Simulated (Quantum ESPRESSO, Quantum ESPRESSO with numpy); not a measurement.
# What limits the mobility in TlBr

Aim: how strongly do carriers in TlBr couple to the lattice, and what mobility can be expected? The cell was relaxed beforehand at this level; its volume lies 11.5 % under that of the starting entry.

Calculated with Quantum ESPRESSO 7.5; DFT LDA, scalar-relativistic, plane waves, PseudoDojo norm-conserving pseudopotentials.

Most raw output is cut from this account.

### Step 1. Starting point

It takes space group Fm-3m (No. 225, cubic). The conventional cell has a = 6.417 Å, b = 6.417 Å, c = 6.417 Å, α = 90.00°, β = 90.00°, γ = 90.00°. Tl has 6 Br at 3.21 Å nearest. Nearest to Br lie 6 Tl at 3.21 Å. Farther neighbours and most contacts between anions are not listed.

### Step 2. Ground state

The self-consistent density of the unstrained cell, on which its band runs build.

Input file scf.in:

```
&control
   calculation = 'scf'
   prefix = 'x'
   outdir = './tmp'
   pseudo_dir = './pseudo'
   tprnfor = .true.
   tstress = .true.
/
&system
   ibrav = 0
   nat = 2
   ntyp = 2
   ecutwfc = 62.0
   occupations = 'fixed'
   nbnd = 12
/
&electrons
   conv_thr = 1.0d-12
   mixing_beta = 0.7
   electron_maxstep = 100
/
ATOMIC_SPECIES
 Tl    204.3800  Tl.upf
 Br     79.9040  Br.upf
CELL_PARAMETERS angstrom
     0.000000000    3.208717832    3.208717832
     3.208717832    0.000000000    3.208717832
     3.208717832    3.208717832    0.000000000
ATOMIC_POSITIONS crystal
 Tl     0.000000000   0.000000000   0.000000000
 Br     0.500000000   0.500000000   0.500000000
K_POINTS automatic
 6 6 6 0 0 0
```

On the command line:

```sh
$ OMP_NUM_THREADS=1 mpirun -n 4 pw.x -nk 4 -in scf.in > scf.out
```

Wall time 4.3 s (4 MPI ranks of Arm Neoverse V2, shared host); peak memory 0.08 GiB; 17 s of CPU time.

This step gave:

```yaml
free_energy: -2081.9833 eV
energy_per_atom: -1040.9916 eV
volume_per_atom: 33.04 Å³
pressure: -0.01100 GPa
gap_on_the_ground_state_mesh: 1.492 eV
```

At this level the gap is 1.49 eV on the k-mesh of the self-consistent run, which can miss the band edges.

### Step 3. Effective masses

Central differences along 13 directions give the curvature at each extremum. Two step lengths are used, which the caption names.

Input file bands.in:

```
&control
  verbosity = 'high'
   calculation = 'bands'
   prefix = 'x'
   outdir = './tmp'
   pseudo_dir = './pseudo'
/
&system
  nbnd = 18
   ibrav = 0
   nat = 2
   ntyp = 2
   ecutwfc = 62.0
   occupations = 'fixed'
/
&electrons
  diago_full_acc = .true.
  diago_thr_init = 1.0d-9
   conv_thr = 1.0d-12
   mixing_beta = 0.7
   electron_maxstep = 100
/
ATOMIC_SPECIES
 Tl    204.3800  Tl.upf
 Br     79.9040  Br.upf
CELL_PARAMETERS angstrom
     0.000000000    3.208717832    3.208717832
     3.208717832    0.000000000    3.208717832
     3.208717832    3.208717832    0.000000000
ATOMIC_POSITIONS crystal
 Tl     0.000000000   0.000000000   0.000000000
 Br     0.500000000   0.500000000   0.500000000
K_POINTS crystal
 106
   0.000000000  0.000000000 -0.500000000 1
   0.000000000  0.020427332 -0.479572668 1
   0.020427332  0.000000000 -0.479572668 1
   0.020427332  0.020427332 -0.500000000 1
   0.014444305  0.014444305 -0.471111390 1
  -0.014444305  0.014444305 -0.500000000 1
   0.014444305  0.028888610 -0.485555695 1
  -0.014444305  0.000000000 -0.485555695 1
      [... 98 more points cut here ...]
```

On the command line:

```sh
$ OMP_NUM_THREADS=1 mpirun -n 4 pw.x -nk 4 -in bands.in > bands.out
```

The job ended after 17 s (4 MPI ranks; peak memory 0.08 GiB; 68 s of CPU time).

Numbers from this step:

```yaml
gap: 1.492 eV
least_direct_gap_at_the_extrema: 1.492 eV
```

Principal masses from central differences at 0.008 and 0.03 1/Å; none where several bands meet, where no mass tensor could be fitted or where the gap at the point is too small for a parabola; 0.04 and 0.08 1/Å away from Γ, extrapolated to zero step, since the plane-wave count jumps with k. Band extrema:

```tsv
band	point	k1	k2	k3	valleys in the zone	degeneracy	E - E_VBM (eV)	direct gap there (eV)	m1 (m_e)	m2 (m_e)	m3 (m_e)	DOS mass of one valley (m_e)	conductivity mass (m_e)	non-parabolicity (1/eV)
conduction	L	0	0	0.5	4	1	1.492	1.492	0.235	0.273	0.273	0.26	0.259	-
valence	L	0	0	0.5	4	1	0	1.492	0.288	0.288	0.309	0.295	0.295	-
```

The refined gap is 1.492 eV, within a few meV of the value on the ground-state mesh. Spin–orbit coupling is left out, and with these heavy atoms it can move the edges and change the masses.

### Step 4. Deformation potentials

Levels of different cells share no zero. Differences between bands need none; single edges are taken against the potential at the nuclei and a deep semicore band.

This step: DFT LDA, scalar-relativistic, plane waves, PseudoDojo norm-conserving pseudopotentials (Quantum ESPRESSO with numpy post-processing).

Numbers from this step:

```
bulk modulus                            : 26.5 GPa
conduction volume potential             : 0.05 eV, from the electrostatic potential at the nuclei
valence volume potential                : -4.311 eV, from the electrostatic potential at the nuclei
C11                                     : 63.6 GPa
C12                                     : 7.9 GPa
C44                                     : 2.8 GPa
Ξu of the L valleys                     : 3.705 eV, Herring-Vogt Xi_u of that conduction valley
effective acoustic potentials           : 2.73 eV, electrons, as the scattering model takes them: the volume part, with a shear part where a uniaxial potential or b and d were obtained; below cubic symmetry the r.m.s. over the strain directions that were run, each counted once
volume deformation potential of the gap : 4.361 eV, dE_gap/dlnV
pressure coefficient of the gap         : -164.4 meV/GPa
```

Central differences at +-0.01; hydro per unit volume strain; trig: xy = yz = xz; mean over a degenerate set; potential at the nuclei: smooth potential under a Gaussian of 0.2 Å, mean over atoms; neither reference gives absolute potentials. Deformation, by row:

```tsv
strain	band	point	kx (Å⁻¹)	ky (Å⁻¹)	kz (Å⁻¹)	dE/d(strain), from the electrostatic potential at the nuclei (eV)	the same from the deepest semicore band (eV)	lowest branch less the mean (eV)	highest branch less the mean (eV)
hydro	conduction	L	0.49	-0.49	0.49	0.05	-	-	-
hydro	valence	L	0.49	-0.49	0.49	-4.311	-	-	-
zz	conduction	L	0.49	-0.49	0.49	0.05	-2.3	-	-
zz	valence	L	0.49	-0.49	0.49	-4.319	-6.668	-	-
trig	conduction	L	0.49	-0.49	0.49	-2.48	-	-	-
trig	conduction	L	-0.49	-0.49	-0.49	7.4	-	-	-
trig	valence	L	0.49	-0.49	0.49	-2.202	-	-	-
trig	valence	L	-0.49	-0.49	-0.49	6.606	-	-	-
```

One per cent more volume, by uniform scaling, moves the gap of 1.49 eV by +44 meV.

### Step 5. Linear response at Γ

Polar scattering is set by the two dielectric constants and the longitudinal optical modes, which linear response at the zone centre gives.

This step: DFT LDA, scalar-relativistic, plane waves, PseudoDojo norm-conserving pseudopotentials (Quantum ESPRESSO 7.5).

Input file ph.in:

```
phonons
&inputph
   prefix = 'x'
   outdir = './tmp'
   fildyn = 'g.dyn'
   tr2_ph = 1.0d-16
   epsil = .true.
/
0.000000000 0.000000000 0.000000000
```

scf.in is that of step 2.

On the command line:

```sh
$ OMP_NUM_THREADS=1 mpirun -n 4 ph.x -nk 4 -in ph.in > ph.out
```

Run time: 76 s. Hardware: 4 MPI ranks; peak memory 0.26 GiB; 5.1 min of CPU time.

Numbers from this step:

| Item | Value |
| --- | --- |
| Γ frequencies | 3.02, 3.02, 3.02, 67.86, 67.86, 67.86 cm⁻¹ (negative: imaginary), no sum rule, no LO-TO term |
| Γ symmetry | T_1u G_15 G_4- I, T_1u G_15 G_4- I, T_1u G_15 G_4- I, T_1u G_15 G_4- I, T_1u G_15 G_4- I, T_1u G_15 G_4- I |

ε∞:

```
6.19 0.00 0.00
0.00 6.19 0.00
0.00 0.00 6.19
```

Born charge (rows field, columns displacement), before the sum rule (e), principal values of the symmetric part by kind of site:

```tsv
atom	atoms with these values	low	middle	high	mean
Tl1	1	1.95	1.95	1.95	1.95
Br2	1	-1.96	-1.96	-1.96	-1.96
```

In full for Br2:

```
-1.96  0.00  0.00
 0.00 -1.96  0.00
 0.00  0.00 -1.96
```

Normalised displacements of the dynamical-matrix file; no sum rule. Modes at Γ, with each element's share of the kinetic energy:

```tsv
mode	frequency (cm⁻¹)	symmetry	Tl %	Br %
1	3.0	T_1u G_15 G_4- I	72	28
2	3.0	T_1u G_15 G_4- I	72	28
3	3.0	T_1u G_15 G_4- I	72	28
4	67.9	T_1u G_15 G_4- I	28	72
5	67.9	T_1u G_15 G_4- I	28	72
6	67.9	T_1u G_15 G_4- I	28	72
```

Displacements in mode 5 (67.9 cm⁻¹), the largest set to 1:
```
Tl1  0.13 -0.08 -0.39
Br2 -0.33  0.21  1.00
```

The ε∞ is isotropic, 6.19. Mean Born charge (rows field, columns displacement), before the sum rule: Tl1 1.95, Br2 -1.96 e.

### Step 6. Modes, infrared intensities and the static constant

The dynamical matrix is diagonalised with the sum rule, and the modes' dipoles give the ionic part of the static constant.

Input file dynmat.in:

```
&input
   fildyn = 'g.dyn'
   asr = 'simple'
   fileig = 'dynmat.eig'
   lperm = .true.
/
```

On the command line:

```sh
$ dynmat.x -in dynmat.in > dynmat.out
```

Elapsed: 0.47 s, on 1 thread; peak memory 0.26 GiB.

This step gave:

- frequencies: 0, 0, 0, 67.76, 67.76, 67.76 cm⁻¹

Unit eigenvectors of the mass-weighted matrix after the sum rule; no LO-TO term. The modes at Γ (shares of kinetic energy by element, %):

```tsv
mode	frequency (cm⁻¹)	symmetry	Tl %	Br %
1	0.0	T_1u G_15 G_4- I	72	28
2	0.0	T_1u G_15 G_4- I	72	28
3	0.0	T_1u G_15 G_4- I	72	28
4	67.8	T_1u G_15 G_4- I	28	72
5	67.8	T_1u G_15 G_4- I	28	72
6	67.8	T_1u G_15 G_4- I	28	72
```

Each mode apart, no LO-TO term. Infrared lines, with heights relative to the strongest:

```tsv
position (cm⁻¹)	lines merged	label	IR intensity, relative
68	3	T_1u G_15 G_4- I	100
```

ε₀ (ions relaxed, fixed cell):

```
16.97  0.00  0.00
 0.00 16.97  0.00
 0.00  0.00 16.97
```

The highest mode in this list at Γ, 67.8 cm⁻¹, is mostly motion of Br (72 % of the kinetic energy). The strongest infrared line lies at 68 cm⁻¹ (T_1u G_15 G_4- I).

### Step 7. Zone-centre modes with the field of longitudinal waves

Input file dynmat.in:

```
&input
   fildyn = 'g.dyn'
   asr = 'simple'
   fileig = 'dynmat.eig'
   q(1) = 1.0
   q(2) = 0.0
   q(3) = 0.0
/
```

On the command line:

```sh
$ dynmat.x -in dynmat.in > dynmat.out
```

It took 0.47 s on 1 thread; peak memory 0.26 GiB.

This step gave:

```
frequencies : 0, 0, 0, 67.76, 67.76, 112.2 cm⁻¹
```

### Step 8. Polaron and mobility models

The masses and dielectric data now enter closed formulas: Feynman's polaron for polar coupling, and, with the potentials and the stiffness, relaxation times for acoustic, polar and impurity scattering.

This step: DFT LDA, scalar-relativistic, plane waves, PseudoDojo norm-conserving pseudopotentials (Quantum ESPRESSO with numpy post-processing).

This step gave:

- electron hydrogenic level: 12.2 meV, effective-mass donor or acceptor, conductivity mass and static constant
- electron bohr radius: 34.7 Å
- hole hydrogenic level: 13.9 meV, effective-mass donor or acceptor, conductivity mass and static constant
- hole bohr radius: 30.4 Å
- Fröhlich estimate of the gap shift: -47.1 meV, zero-point, weak-coupling estimate
- Wannier exciton binding: 49.1, 6.52 meV, with eps_inf and with eps_static

Parabolic valleys; elastic rates added, polar scattering with in-scattering (Rode's ladder). Electrons at 300 K, model:

```tsv
n = N_ionised (cm^-3)	mobility (cm²/Vs)	|S| (uV/K)	conductivity (S/cm)	power factor (uW/cm K²)
1.00e15	108	1058	0.0173	0.0194
1.00e16	108	860	0.173	0.128
1.00e17	107	662	1.71	0.752
1.00e18	103	468	16.6	3.62
1.00e19	101	275	162	12.2
1.00e20	118	105	1890	20.8
```

Isotropic Froehlich model, one effective LO mode; binding, v, w, mass and radius near 0 K, while the mobility takes v and w at 300 K. Polarons, by row:

```tsv
carrier	Froehlich alpha	alpha hw (meV)	Feynman binding energy (meV)	v	w	model mass v²/w² (band masses)	radius (Å)	Hellwarth mobility at 300 K (cm²/Vs)
electron	1.64	22.8	23.4	3.14	2.72	1.33	63.6	83.1
hole	1.75	24.3	25	3.16	2.71	1.36	57.6	67.4
```

300 K, model. Mobility, electron, mobility against carriers:

```tsv
carriers (cm^-3)	mobility, electron, mobility (cm²/Vs)
1.0e15	108
1.0e16	108
1.0e17	107
1.0e18	103
1.0e19	101
1.0e20	118
```

Models at n = N_ionised = 1e16 cm^-3; no intervalley or optical deformation scattering. Electron mobility against temperature; values in cm²/Vs:

```tsv
temperature (K)	Hellwarth polaron	acoustic	polar optical	impurity	total
100	192	53900	369	34200	350
150	130	29400	197	54700	192
200	105	19100	147	77000	144
300	83.1	10400	110	1.3e5	108
400	71.7	6750	93.3	1.8e5	91.4
500	64.4	4830	83	2.4e5	81
700	55	2910	70.1	3.7e5	67.8
```

Models at n = N_ionised = 1e16 cm^-3; no intervalley or optical deformation scattering. Table of hole mobility, Hellwarth polaron by temperature:

```tsv
temperature (K)	hole mobility, Hellwarth polaron (cm²/Vs)
100	154
150	105
200	85.2
300	67.4
400	58.3
500	52.4
700	44.9
```

Formulas: α = (e²/4πε₀ħ)(1/ε∞ − 1/ε₀)√(m/2ħω) with the density-of-states mass of one valley; Feynman's variational v and w at temperature (Ōsaka), with Hellwarth's mobility on the conductivity mass; acoustic rate ∝ D² kT g(E)/C; Brooks–Herring impurities; elastic rates added at each energy, and the polar term solved with its in-scattering on Rode's ladder of energies E ± ħω; hydrogenic level 13.6 eV · m/ε₀² on the conductivity mass. The relaxation-time rows were computed again from the same inputs, since a first pass had left out the in-scattering and read low.

The models took:

| Property | Result |
| --- | --- |
| masses from | DFT LDA, scalar-relativistic, plane waves, PseudoDojo norm-conserving pseudopotentials  |
| coupling from | DFT LDA, scalar-relativistic, plane waves, PseudoDojo norm-conserving pseudopotentials  |
| ε∞ | 6.185  |
| ε static | 16.97  |
| LO energy | 13.91 meV, effective (Hellwarth-Biaggio B) |
| longitudinal modulus | 43.5 GPa |
| potential reference | electrostatic potential at the nuclei  |
| electron DOS mass | 0.26 m_e, one valley and band |
| electron conductivity mass | 0.259 m_e |
| electron valleys or bands | 4  |
| electron deformation potential | 2.73 eV (0.5 at least) |
| hole DOS mass | 0.295 m_e, one valley and band |
| hole conductivity mass | 0.295 m_e |
| hole valleys or bands | 4  |

### Step 9. Summary of results

| Property | Result |
| --- | --- |
| electron polaron | α = 1.64, binding 23.4 meV, Hellwarth mobility (polar modes) 83.1 cm²/Vs at 300 K |
| hole polaron | α = 1.75, binding 25 meV, Hellwarth mobility (polar modes) 67.4 cm²/Vs at 300 K |
| electron mobility, model, 300 K, 1e17 cm⁻³ | 107 cm²/Vs |
| electron hydrogenic level | 12.2 meV, effective-mass donor or acceptor, conductivity mass and static constant |
| electron bohr radius | 34.7 Å |
| hole hydrogenic level | 13.9 meV, effective-mass donor or acceptor, conductivity mass and static constant |
| hole bohr radius | 30.4 Å |
| Fröhlich estimate of the gap shift | -47.1 meV, zero-point, weak-coupling estimate |
| Wannier exciton binding | 49.1, 6.52 meV, with eps_inf and with eps_static |

What this shows: The relaxation-time mobilities include in-scattering, computed again from the inputs after a first pass without it. Both carriers couple with intermediate strength, and form large polarons of raised mass. No relaxation-time mobility is given for the hole: the model takes no shear part into its acoustic potential for this edge. The continuum model cannot tell whether a carrier traps itself on a few atoms, as holes do in many halides and oxides. Two models stand side by side: the polaron model dresses the carrier and counts polar modes alone, while the relaxation-time model keeps the bare mass and adds acoustic and impurity scattering, so their mobilities need not agree. Hellwarth's formula also reads low where kT is well under the phonon energy, by about 3kT/2ħω. For electrons at 300 K and 1e16 cm⁻³ the polar optical scattering limits the model's mobility. These are closed-form models on parabolic, isotropic bands, good for trends. They leave out intervalley, optical deformation and piezoelectric scattering, so where polar coupling is weak the mobilities can be several times too high, for holes up to ten times. Semilocal functionals usually give gaps that are too small, and light masses that are too light along with them. Spin–orbit coupling is left out, which can shift and split bands of the heavier elements.

[Launcher and loader lines and one remark on files are left out of these logs.]

[Logs are printed without paths, hosts, clocks, repeated set-up lines and the standing remarks that a program may print on its own settings, such as how far it seeks lower states.]

[Hosts, paths, dates, database ids (printed as entryN), source tags and the programs' standing remarks are cut or masked in the printed files.]
